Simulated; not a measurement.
## TiSi2 (Zhiqinite, Fddd): free strain along a against strain, fitted and tested on a withheld row

The database entry behind the starting cell is an old determination (1939), so it need not match the best structure at ambient conditions.

System: TiSi2 (Zhiqinite, Fddd), 4 Si and 2 Ti in the cell. From the study “TiSi2 (Zhiqinite, Fddd): modes against uniaxial strain along c”.

Method: DFT PBEsol, scalar-relativistic, plane waves, PAW; PAW set soft_1. Settings shared by all rows: cutoff 420 eV. The PAW files were made for PBE; the program adapts parts of them to the functional of the run, but their partial waves stay those of PBE, an approximation that was not tested in this session. Only the zone centre was solved, so an instability at another wavevector cannot show here.

Stress is positive in compression; energies are extrapolated to zero smearing, and E0 is that at rest; the edges not held and the atoms are relaxed in each cell; all runs use 12×12×12 k points and Methfessel-Paxton smearing of 0.2 eV.

Computed values, one withheld:

```csv
strain (%),free strain along a (%)
-4,1.209
-3,0.860
-2,?
-1,0.257
0,0.000
1,-0.233
2,-0.452
3,-0.665
4,-0.874
```

Q: Choose a law, fit it, and give the withheld free strain along a (strain = -2 %).

**Law.** A free edge answers a strain in proportion at first, so a cubic holds the ratio and its change. In symbols, y = c0 + c1 x + c2 x² + c3 x³, both in %, with free strain along a in %.

**Fit.** Least squares on 8 rows gives c0 = 0.0020258, c1 = -0.24481, c2 = 0.010415 and c3 = -9.8149e-4.

```csv
strain (%),computed,fit,computed − fit
-4,1.209,1.2107,-0.0017
-3,0.860,0.8567,0.0033
-1,0.257,0.2582,-0.0012
0,0.000,0.0020,-0.0020
1,-0.233,-0.2334,0.0004
2,-0.452,-0.4538,0.0018
3,-0.665,-0.6652,0.0002
4,-0.874,-0.8734,-0.0006
```

At zero strain the ratio is −c1 = 0.245, the Poisson ratio for this pair of directions.

**Prediction.** At strain = -2 % the law predicts 0.5412 %. The computed value is 0.544 %, 0.0028 above the prediction (0.5 % of it). The row lies between fitted rows, so this is an interpolation. The miss is 1.7 times the rms residual of the fit, 0.0017.

Measured cost of this study's runs, whether or not they are used above (PBEsol, TiSi2, 6 atoms, cutoff 420 eV), all on 4 threads of Arm Neoverse V1, shared host:

| run | k-mesh | runs | wall time |
| --- | --- | --- | --- |
| cell relaxation | 10×10×10 | 1 | 43 s |
| cell relaxation | 12×12×12 | 9 | 48 to 60 s each |
| DFPT phonons | 12×12×12 | 9 | 3.1 to 3.6 min each |

[Logs are printed without paths, hosts, clocks, repeated set-up lines and the standing remarks that a program may print on its own settings, such as how far it seeks lower states.]

[Hosts, paths, dates, database ids (printed as entryN), source tags and the programs' standing remarks are cut or masked in the printed files.]
